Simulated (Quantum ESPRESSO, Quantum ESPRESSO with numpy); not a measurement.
# BP: |S| of electrons against n = N_ionised, fitted and tested on a withheld row

System: BP, 1 B and 1 P in the cell, space group F-43m. Cell as run: a = 3.209, b = 3.209, c = 3.209 Å, angles 60.0, 60.0, 60.0°, 2 atoms. From the study “What limits the mobility in BP”.

Method: DFT LDA, scalar-relativistic, plane waves, GBRV ultrasoft pseudopotentials (Quantum ESPRESSO 7.5). Settings shared by all rows: cutoff 40 Ry, fixed occupations. The relaxation-time mobilities include in-scattering, computed again from the inputs after a first pass without it. Two models stand side by side: the polaron model dresses the carrier and counts polar modes alone, while the relaxation-time model keeps the bare mass and adds acoustic and impurity scattering, so their mobilities need not agree. Hellwarth's formula also reads low where kT is well under the phonon energy, by about 3kT/2ħω. These are closed-form models on parabolic, isotropic bands, good for trends.

Parabolic valleys; elastic rates added, polar scattering with in-scattering (Rode's ladder).

Computed values, one withheld:

```csv
n = N_ionised (cm⁻³),|S| of electrons (μV/K)
1.000e15,1083
1.000e16,901
1.000e17,735
1.000e18,?
1.000e19,370
1.000e20,154
```

Choose a law, fit it, and give the withheld |S| of electrons (n = N_ionised = 1.000e18 cm⁻³).

**Law.** For a non-degenerate semiconductor the Seebeck coefficient moves by (k/e) ln 10 = 198 μV/K for each decade of carriers, a straight line in log10 n. Only rows with |S| over 200 μV/K (a picked bound, near the onset of degeneracy) and past any maximum of |S| are used. In symbols, S = c0 + c1 log10 n, with |S| of electrons in μV/K.

**Fit.** Least squares on 4 rows: the means are 16.75 for log10 n and 772.25 for the value; the sums about the means are Sxx = 8.75 and Sxy = -1554.75. So c1 = Sxy/Sxx = -177.69 and c0 = 772.25 − c1 × 16.75 = 3748.49.

```
n = N_ionised (cm⁻³)  log10 n  computed     fit  computed − fit
            1.000e15       15      1083  1083.1            -0.1
            1.000e16       16       901   905.4            -4.4
            1.000e17       17       735   727.8             7.2
            1.000e19       19       370   372.4            -2.4
```

The slope is -178 μV/K a decade, 90 % of the non-degenerate 198.

**Prediction.** At n = N_ionised = 1.000e18 cm⁻³, log10 n = 18, so the law predicts 550.1 μV/K. The computed value is 571 μV/K, 20.9 above the prediction (3.8 % of it). The row lies between fitted rows, so this is an interpolation. The miss is 4.7 times the rms residual of the fit, 4.4.

So the prediction fails: the law follows the fitted rows but not this one.

Wall times in the study that this comes from, which may hold more runs than are used here (LDA, BP, 2 atoms, cutoff 40 Ry), on shared hosts:

| program | run | k-mesh | dense mesh | hardware | runs | wall time |
| --- | --- | --- | --- | --- | --- | --- |
| Quantum ESPRESSO's pw.x | SCF | 6×6×6 | – | 4 MPI ranks of Arm Neoverse V2 | 1 | 1.2 s |
| Quantum ESPRESSO's pw.x | SCF | 10×10×10 | – | 4 MPI ranks of Arm Neoverse V2 | 1 | 2.3 s |
| Quantum ESPRESSO's pw.x | states at fixed density | 22×22×22 | 22×22×22 | 4 MPI ranks of Arm Neoverse V2 | 1 | 17 s |
| Quantum ESPRESSO's pw.x | bands at fixed density | – | – | 4 MPI ranks of Arm Neoverse V2 | 10 | 1 to 5.9 s each |
| Quantum ESPRESSO's pw.x | SCF | 8×8×8 | – | 4 MPI ranks of Arm Neoverse V2 | 4 | 1.7 to 2.4 s each |
| Quantum ESPRESSO's pw.x | relaxation of atoms | 8×8×8 | – | 4 MPI ranks of Arm Neoverse V2 | 2 | 4.7 to 5 s each |
| Quantum ESPRESSO's ph.x | phonons by linear response | 10×10×10 | – | 4 MPI ranks of Arm Neoverse V2 | 1 | 14 s |
| Quantum ESPRESSO's dynmat.x | zone-centre modes, IR and Raman | 10×10×10 | – | 1 thread of Arm Neoverse V2 | 2 | 0.47 s each |

Each time is that of one step. Some steps read the files of earlier runs, which need not all be listed here.

[Launcher and loader lines and one remark on files are left out of these logs.]

[Logs are printed without paths, hosts, clocks, repeated set-up lines and the standing remarks that a program may print on its own settings, such as how far it seeks lower states.]

[Hosts, paths, dates, database ids (printed as entryN), source tags and the programs' standing remarks are cut or masked in the printed files.]
